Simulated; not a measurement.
# MnSb: parallel and opposed starts

Wanted: the moments of MnSb and the energy of each order that was tried.

Calculated with an electronic-structure code; PBEsol; plane-wave spin-polarised DFT, collinear, default PAW files, self-consistent single point.

The database entry behind the starting cell differs from later determinations by our own check (a about 0.5 % long), so it need not match the best structure at ambient conditions.

## 1. Starting point

Symmetry: P6_3/mmc, No. 194, hexagonal system. The conventional cell has a = 4.150 Å, b = 4.150 Å, c = 5.780 Å, α = 90.00°, β = 90.00°, γ = 120.00°. Mn has 6 Sb at 2.80 Å and 2 Mn at 2.89 Å nearest. Nearest to Sb lie 6 Mn at 2.80 Å. Farther neighbours are not listed.

## 2. Run 1 (ferro ++)

The density is converged from the given moments; the state reached depends on that start.

All moments start parallel, the simplest order.

input.yaml

```yaml
crystal:
  lattice:
    - [4.15, 0.0, 0.0]
    - [-2.075, 3.5940054257, 0.0]
    - [0.0, 0.0, 5.78]
  atoms:
    - { symbol: Mn, position: [0.0, 0.0, 0.0], spin: 3.5 }
    - { symbol: Mn, position: [0.0, 0.0, 0.5], spin: 3.5 }
    - { symbol: Sb, position: [0.3333333333, 0.6666666667, 0.25] }
    - { symbol: Sb, position: [0.6666666667, 0.3333333333, 0.75] }
magnetization:
  spin_polarized: true
kpoints:
  mp_grid: { grid: [12, 12, 8] }
hamiltonian:
  xc: pbesol
scf:
  occupations: { method: fermi_dirac, width: 0.15 }
  lower_state_search: "off"
checkpoint:
  write: ground.run
  compress: false
  write_wavefunctions: false
  write_every: 100000
```

Command:

```sh
> dft run input.yaml --threads 4 --pin off --max-ram 8192MiB --backend cpu --events-out ev --progress --plain --runs-dir out
```

Numbers of over 12 decimals in the logs are rounded to 6 here.

Log:

```text
band count auto-derived: 42 (N_el = 60.0; filled up to band 30; 41 by the electrons, moments and atoms)
Engine: dft, x86_64-unknown-linux-gnu
Pseudopotentials: kind: paw
Pseudopotential: Mn, paw, valence charge 15, recommended cutoff 420 eV (normal), Mn.paw
Pseudopotential: Sb, paw, valence charge 15, recommended cutoff 420 eV (normal), Sb.paw
Functional definition: PBEsol
  exchange = pbesol_x
  correlation = pbesol_c
Crystal: 4 atoms, lattice volume = 86.209 Å³
Basis set: ecut = 420 eV, 1657 PW (Γ)
Bands: 42, of which v1, the nominal top of the filled ones, is band 30 counted from 1 (29 counted from 0)
Symmetry: 24 space group operations
Space group: P63/mmc (ITA 194), of the structure as read, at distance tolerance 4.4e-5 Å
Magnetic group: BNS 194.263 (UNI 1493), of the structure as read, at distance tolerance 4.4e-5 Å
k-points: 95 of 1152
Non-local potential: Mn, projectors of the file, l = 0: 3, l = 1: 2, l = 2: 3, l = 3: 1
Non-local potential: Sb, projectors of the file, l = 0: 2, l = 1: 2, l = 2: 2, l = 3: 2
PAW form: soft (Blöchl's): semilocal exchange-correlation on the pseudo side does not see the compensation charge
PAW frozen core: Mn, regenerated for the run's functional, and the local potential with it (the file was generated under x = pbe(κ = 0.804, μ = 0.219515), c = pbe(β = 0.066725))
PAW frozen core: Sb, regenerated for the run's functional, and the local potential with it (the file was generated under x = pbe(κ = 0.804, μ = 0.219515), c = pbe(β = 0.066725))
PAW one-centre angular grid: Mn, 590 points (default); XC on 64 Gauss nodes
PAW one-centre angular grid: Sb, 590 points (default); XC on 64 Gauss nodes
Initial density: superposition of atomic densities (chi_scale 0.1, normalization cell)
Starting moments: Σ|m| = 7 μB on 2 of 4 sites
Initial wavefunctions: pseudopotential atomic-orbital guess
Functional: x = pbesol(κ = 0.804, μ = 0.123457), c = pbesol(β = 0.046)
SCF iter   1: F=—  HF=-20554.116408 eV  |F-HF|=—  |Δ(HF+E_count)|=         —  Δρ=3.92e-2 (↑3.12e-2 ↓3.92e-2)  dr2=5.74e0  dr2_m=8.41e-2  M=6.039 μB ∫|m|=6.757 μB  β_m=0.30  ethr=3.10e-3  ⟨swp⟩=7.8  Hψ=33239  notcnv=0  defer=12
preconditioner: auto → Kerker (q_TF=auto, 2.568 Å⁻¹)  [metal: Δε(μ)=0.007 eV  Ē_g=7.755 eV  σ=0.150 eV  W_gap=0.01  n_scr=22 (ndim 8)  ℏωp=19.6 eV  f_vac=0.000  D(μ)=3.20/eV (n_scr^D=22)]
spin=Collinear: Kerker preconditioning applied to the charge; magnetization (m = ρ↑ − ρ↓) channel mixes plain (no charge-response kernel on spin).
SCF iter   2: F=—  HF=-20553.552053 eV  |F-HF|=—  |Δ(HF+E_count)|=   5.64e-1  Δρ=1.33e-2 (↑1.20e-2 ↓1.33e-2)  dr2=5.19e-1  dr2_m=3.51e-2  M=6.420 μB ∫|m|=7.113 μB  β_m=0.30  ethr=3.10e-3  ⟨swp⟩=2.6  Hψ=12866  notcnv=0  defer=289
Mixer restart at iter 2: flushing history
spin-set hold released at iteration 2 (the charge has settled, or the pull on large starting moments outlasts its swing): the magnetisation degrees of freedom join the quasi-Newton model from the next iteration; the mixer history was flushed
SCF iter   3: F=—  HF=-20553.493020 eV  |F-HF|=—  |Δ(HF+E_count)|=   5.90e-2  Δρ=9.84e-3 (↑8.51e-3 ↓9.84e-3)  dr2=3.72e-1  dr2_m=2.08e-2  M=6.428 μB ∫|m|=7.154 μB  β_m=0.61  ethr=8.65e-4  ⟨swp⟩=2.0  Hψ=9649  notcnv=0  defer=272
SCF iter   4: F=—  HF=-20553.458334 eV  |F-HF|=—  |Δ(HF+E_count)|=   3.47e-2  Δρ=1.15e-2 (↑7.70e-3 ↓1.15e-2)  dr2=2.38e-1  dr2_m=5.78e-3  M=6.581 μB ∫|m|=7.349 μB  β_m=0.51  ethr=6.20e-4  ⟨swp⟩=2.2  Hψ=11491  notcnv=0  defer=272
SCF iter   5: F=—  HF=-20553.423917 eV  |F-HF|=—  |Δ(HF+E_count)|=   3.44e-2  Δρ=3.87e-3 (↑2.71e-3 ↓3.87e-3)  dr2=1.25e-2  dr2_m=6.79e-3  M=6.580 μB ∫|m|=7.392 μB  β_m=0.75  ethr=3.97e-4  ⟨swp⟩=2.1  Hψ=12524  notcnv=0  defer=244
SCF iter   6: F=—  HF=-20553.423823 eV  |F-HF|=—  |Δ(HF+E_count)|=   9.37e-5  Δρ=1.53e-3 (↑1.53e-3 ↓8.53e-4)  dr2=4.67e-3  dr2_m=1.12e-4  M=6.622 μB ∫|m|=7.451 μB  β_m=0.84  ethr=2.08e-5  ⟨swp⟩=2.0  Hψ=9782  notcnv=0  defer=244
SCF iter   7: F=—  HF=-20553.423502 eV  |F-HF|=—  |Δ(HF+E_count)|=   3.21e-4  Δρ=4.58e-4 (↑4.58e-4 ↓3.62e-4)  dr2=6.48e-4  dr2_m=3.77e-6  M=6.629 μB ∫|m|=7.459 μB  β_m=0.92  ethr=7.78e-6  ⟨swp⟩=1.1  Hψ=7774  notcnv=0  defer=244
SCF iter   8: F=—  HF=-20553.423462 eV  |F-HF|=—  |Δ(HF+E_count)|=   4.03e-5  Δρ=1.97e-4 (↑1.97e-4 ↓1.58e-4)  dr2=1.01e-4  dr2_m=5.43e-7  M=6.633 μB ∫|m|=7.463 μB  β_m=0.96  ethr=1.08e-6  ⟨swp⟩=2.0  Hψ=9000  notcnv=0  defer=244
SCF iter   9: F=—  HF=-20553.423458 eV  |F-HF|=—  |Δ(HF+E_count)|=   3.85e-6  Δρ=3.47e-5 (↑2.61e-5 ↓3.47e-5)  dr2=1.77e-6  dr2_m=5.38e-7  M=6.632 μB ∫|m|=7.462 μB  β_m=0.98  ethr=1.68e-7  ⟨swp⟩=1.8  Hψ=8681  notcnv=0  defer=244
SCF iter  10: F=—  HF=-20553.423459 eV  |F-HF|=—  |Δ(HF+E_count)|=   1.13e-6  Δρ=1.60e-5 (↑4.89e-6 ↓1.60e-5)  dr2=4.14e-7  dr2_m=5.42e-8  M=6.631 μB ∫|m|=7.461 μB  β_m=0.99  ethr=2.96e-9  ⟨swp⟩=2.1  Hψ=10010  notcnv=0  defer=244
SCF iter  11: F=-20553.423459 eV  HF=-20553.423459 eV  |F-HF|=2.15e-9  |Δ(HF+E_count)|=   2.23e-8  Δρ=1.61e-6 (↑8.89e-7 ↓1.61e-6)  dr2=6.18e-9  dr2_m=2.20e-10  M=6.631 μB ∫|m|=7.461 μB  ethr=1.67e-10  ⟨swp⟩=2.4  Hψ=14763  notcnv=0
SCF 1 converged in 11 iterations: F = -20553.423459 eV  dr2 = 6.18e-9
  greatest PAW one-centre occupation: 1.002 electrons in one spin orbital (limit 2), on the Mn atom at site 1 (counted from 0), in its partial waves of l = 1
SCF converged after 11 iterations
Magnetization: 6.6314 μB (33.3157 up, 26.6843 down)
Absolute magnetization: 7.4682 μB (∫|ρ↑−ρ↓|, with the PAW one-centre terms)
Spin contamination: 0.3182 ħ² per cell (⟨S²⟩ above its minimum at these occupations)
Per-site moments (μB) at R_I (Å): [(3.387404, 1.154179), (3.387404, 1.154179), (-0.121095, 1.154179), (-0.121095, 1.154179)]
Free energy (F): -20553.423459 eV
Harris-Foulkes:  -20553.423459 eV  (|F-HF|=2.15e-9)
Internal energy: -20553.235455 eV  (E = F + TS)
E sigma→0 (E₀):  -20553.329457 eV
Entropy (-TS):   -0.188004 eV (-47.001 meV/atom)
Fermi energy:    11.886601 eV
--- Per-component energies (eV) ---
  E_band       = -841.841039
  E_kinetic    = 1020.300079
  E_local      = -7414.761324  (includes V_loc(G=0)·N_el)
  E_nonlocal   = 1228.355073
  E_hartree    = 3202.434066
  E_xc         = -497.261606
  E_vxc        = -478.977909  (∫ρ·V_xc dr)
  E_paw        = -11551.130036  (= ΣΔE_a)
  E_vpaw       = -1601.620937  (= ΣTr[D̂ρ^β])
  E_aug_tail   = -0.000023  (compensation charges beyond the density's cutoff)
  E_ewald      = -6542.174698
  E_core_change = 1.003015  (= ΣΔE_core)
  E_smearing   = -0.188004  (= −TS)
  E_closure    = -0.000000  (closes the sum)
  Σ components = -20553.423459   (vs F -20553.423459, Δ=0.00e0)
```

The job ended after 16 s (4 threads of Intel Xeon at 2.70GHz, shared host; peak memory 0.75 GiB; 49 s of CPU time).

In the SCF lines HF is the Harris–Foulkes energy and dr2 the Hartree energy of the density residual, in eV; the loop may stop once dr2 is under the threshold and the program's other checks hold. Hψ counts applications of the Hamiltonian.

Site moment by atom:

| atom | site moment (μB) |
| --- | --- |
| Mn1 | 3.39 |
| Mn2 | 3.39 |
| Sb3 | -0.12 |
| Sb4 | -0.12 |

The run ends ferromagnetic, with moments up to 3.39 μB.

## 3. Order 2, typed as antiferro +−

Now an order with opposed moments, at the same cutoff and smearing.

input.yaml: that of step 2 with these lines changed.

```diff
@@ -7,3 +7,3 @@
     - { symbol: Mn, position: [0.0, 0.0, 0.0], spin: 3.5 }
-    - { symbol: Mn, position: [0.0, 0.0, 0.5], spin: 3.5 }
+    - { symbol: Mn, position: [0.0, 0.0, 0.5], spin: -3.5 }
     - { symbol: Sb, position: [0.3333333333, 0.6666666667, 0.25] }
```

Log:

```text
[...]
Crystal: 4 atoms, lattice volume = 86.209 Å³
Basis set: ecut = 420 eV, 1657 PW (Γ)
Bands: 42, of which v1, the nominal top of the filled ones, is band 30 counted from 1 (29 counted from 0)
Symmetry: 12 space group operations
[...]
k-points: 131 of 1152
[...]
Starting moments: Σ|m| = 7 μB on 2 of 4 sites
Starting magnetic order: altermagnet, g-wave, bulk spin-momentum locking; spin-degenerate planes through Γ normal to [0 0 1], [1 -1 0], [1 2 0], [2 1 0] of the run's lattice
[...]
SCF iter   1: F=—  HF=-20553.924509 eV  |F-HF|=—  |Δ(HF+E_count)|=         —  Δρ=3.57e-2 (↑3.57e-2 ↓3.57e-2)  dr2=5.76e0  dr2_m=8.92e-2  M=-0.000 μB ∫|m|=6.593 μB  β_m=0.30  ethr=3.10e-3  ⟨swp⟩=6.4  Hψ=44400  notcnv=0  defer=226
[...]
SCF iter  13: F=-20553.243911 eV  HF=-20553.243911 eV  |F-HF|=5.99e-9  |Δ(HF+E_count)|=  7.75e-10  Δρ=1.42e-6 (↑1.01e-6 ↓1.42e-6)  dr2=6.14e-9  dr2_m=8.98e-11  M=-0.000 μB ∫|m|=7.170 μB  ethr=4.50e-11  ⟨swp⟩=1.5  Hψ=23534  notcnv=0
SCF 1 converged in 13 iterations: F = -20553.243911 eV  dr2 = 6.14e-9
[...]
SCF converged after 13 iterations
an eigenvalue changed by more than its tolerance at an iteration that met the thresholds in force, so the SCF went on 1 time: the last check found none over its tolerance
Magnetization: -0.0000 μB (30.0000 up, 30.0000 down)
Absolute magnetization: 7.1752 μB (∫|ρ↑−ρ↓|, with the PAW one-centre terms)
[...]
Per-site moments (μB) at R_I (Å): [(3.318551, 1.154179), (-3.318556, 1.154179), (7.469767091070265e-7, 1.154179), (7.469767093837028e-7, 1.154179)]
Free energy (F): -20553.243911 eV
[...]
Internal energy: -20552.979779 eV  (E = F + TS)
E sigma→0 (E₀):  -20553.111845 eV
Entropy (-TS):   -0.264131 eV (-66.033 meV/atom)
Fermi energy:    11.870282 eV
[...]
```

It took 25 s on 4 threads; peak memory 0.91 GiB; 91 s of CPU time.

Site moment by atom:

| atom | site moment (μB) |
| --- | --- |
| Mn1 | 3.32 |
| Mn2 | -3.32 |
| Sb3 | 0.00 |
| Sb4 | 0.00 |

The run ends antiferromagnetic, with moments up to 3.32 μB, 44.9 meV an atom above the first run in free energy.

## 4. Start 3: antiferro q=(0,1/2,0) +−+−

Wavevectors q are in fractions of the reciprocal vectors of the first cell as typed.

The cell is doubled to 8 atoms to hold this order.

input.yaml, the sections that differ from step 3:

```yaml
crystal:
  lattice:
    - [4.15, 0.0, 0.0]
    - [-4.15, 7.1880108514, 0.0]
    - [0.0, 0.0, 5.78]
  atoms:
    - { symbol: Mn, position: [0.0, 0.0, 0.0], spin: 3.5 }
    - { symbol: Mn, position: [0.0, 0.5, 0.0], spin: -3.5 }
    - { symbol: Mn, position: [0.0, 0.0, 0.5], spin: 3.5 }
    - { symbol: Mn, position: [0.0, 0.5, 0.5], spin: -3.5 }
    - { symbol: Sb, position: [0.3333333333, 0.3333333334, 0.25] }
    - { symbol: Sb, position: [0.3333333333, 0.8333333333, 0.25] }
    - { symbol: Sb, position: [0.6666666667, 0.1666666666, 0.75] }
    - { symbol: Sb, position: [0.6666666667, 0.6666666666, 0.75] }
kpoints:
  mp_grid: { grid: [12, 6, 8] }
# magnetization, hamiltonian, scf, checkpoint: as in step 3
```

Log:

```text
[...]
Crystal: 8 atoms, lattice volume = 172.419 Å³
Basis set: ecut = 420 eV, 3343 PW (Γ)
Bands: 82, of which v1, the nominal top of the filled ones, is band 60 counted from 1 (59 counted from 0)
Symmetry: 8 space group operations
[...]
k-points: 125 of 576
[...]
Starting moments: Σ|m| = 14 μB on 4 of 8 sites
[...]
Per-site moments (μB) at R_I (Å): [(3.226885, 1.154179), (-3.226896, 1.154179), (3.226885, 1.154179), (-3.226896, 1.154179), (0.030506, 1.154179), (-0.030505, 1.154179), (-0.030505, 1.154179), (0.030506, 1.154179)]
Free energy (F): -41106.525928 eV
[...]
Internal energy: -41106.073058 eV  (E = F + TS)
E sigma→0 (E₀):  -41106.299493 eV
Entropy (-TS):   -0.452870 eV (-56.609 meV/atom)
Fermi energy:    11.791891 eV
[...]
[key lines of the parts left out:]
SCF converged after 13 iterations
Magnetization: -0.0000 μB (60.0000 up, 60.0000 down)
```

It took 82 s on 4 threads; peak memory 2.3 GiB; 5.1 min of CPU time.

Site moment by atom:

```
atom  site moment (μB)
 Mn1              3.23
 Mn2             -3.23
 Mn3              3.23
 Mn4             -3.23
 Sb5              0.03
 Sb6             -0.03
 Sb7             -0.03
 Sb8              0.03
```

The run ends antiferromagnetic, with moments up to 3.23 μB, 40.1 meV an atom above the first run in free energy.

## 5. Run 4 (antiferro q=(0,1/2,0) +−−+)

A self-consistent run from these starting moments shows which magnetic state they lead to.

The cell is doubled to 8 atoms to hold this order.

input.yaml: that of step 4 with these lines changed.

```diff
@@ -8,4 +8,4 @@
     - { symbol: Mn, position: [0.0, 0.5, 0.0], spin: -3.5 }
-    - { symbol: Mn, position: [0.0, 0.0, 0.5], spin: 3.5 }
-    - { symbol: Mn, position: [0.0, 0.5, 0.5], spin: -3.5 }
+    - { symbol: Mn, position: [0.0, 0.0, 0.5], spin: -3.5 }
+    - { symbol: Mn, position: [0.0, 0.5, 0.5], spin: 3.5 }
     - { symbol: Sb, position: [0.3333333333, 0.3333333334, 0.25] }
```

Log:

```text
[...]
Crystal: 8 atoms, lattice volume = 172.419 Å³
Basis set: ecut = 420 eV, 3343 PW (Γ)
Bands: 82, of which v1, the nominal top of the filled ones, is band 60 counted from 1 (59 counted from 0)
Symmetry: 8 space group operations
[...]
k-points: 125 of 576
[...]
Starting moments: Σ|m| = 14 μB on 4 of 8 sites
[...]
Per-site moments (μB) at R_I (Å): [(3.355616, 1.154179), (-3.355616, 1.154179), (-3.355616, 1.154179), (3.355616, 1.154179), (6.449546922974536e-17, 1.154179), (-1.3319319133354995e-16, 1.154179), (1.41092201219073e-16, 1.154179), (2.5146626456940738e-17, 1.154179)]
Free energy (F): -41106.477999 eV
[...]
Internal energy: -41106.022223 eV  (E = F + TS)
E sigma→0 (E₀):  -41106.250111 eV
Entropy (-TS):   -0.455776 eV (-56.972 meV/atom)
Fermi energy:    11.872627 eV
[...]
[key lines of the parts left out:]
SCF converged after 11 iterations
Magnetization: 0.0000 μB (60.0000 up, 60.0000 down)
```

Elapsed: 39 s, on 4 threads; peak memory 2.1 GiB; 2.4 min of CPU time.

The run ends antiferromagnetic, with moments up to 3.36 μB, 46.1 meV an atom above the first run in free energy.

[end of part 1 of 2]

[Logs and program files are shortened in this print: banners, set-up blocks, solver, clock and traceback lines can be left out without a mark of their own.]

[Logs are printed without paths, hosts, clocks, repeated set-up lines and the standing remarks that a program may print on its own settings, such as how far it seeks lower states.]

[Hosts, paths, dates, database ids (printed as entryN), source tags and the programs' standing remarks are cut or masked in the printed files.]

[Where a cell is said to come from a database of computed structures, the database is the Materials Project.]
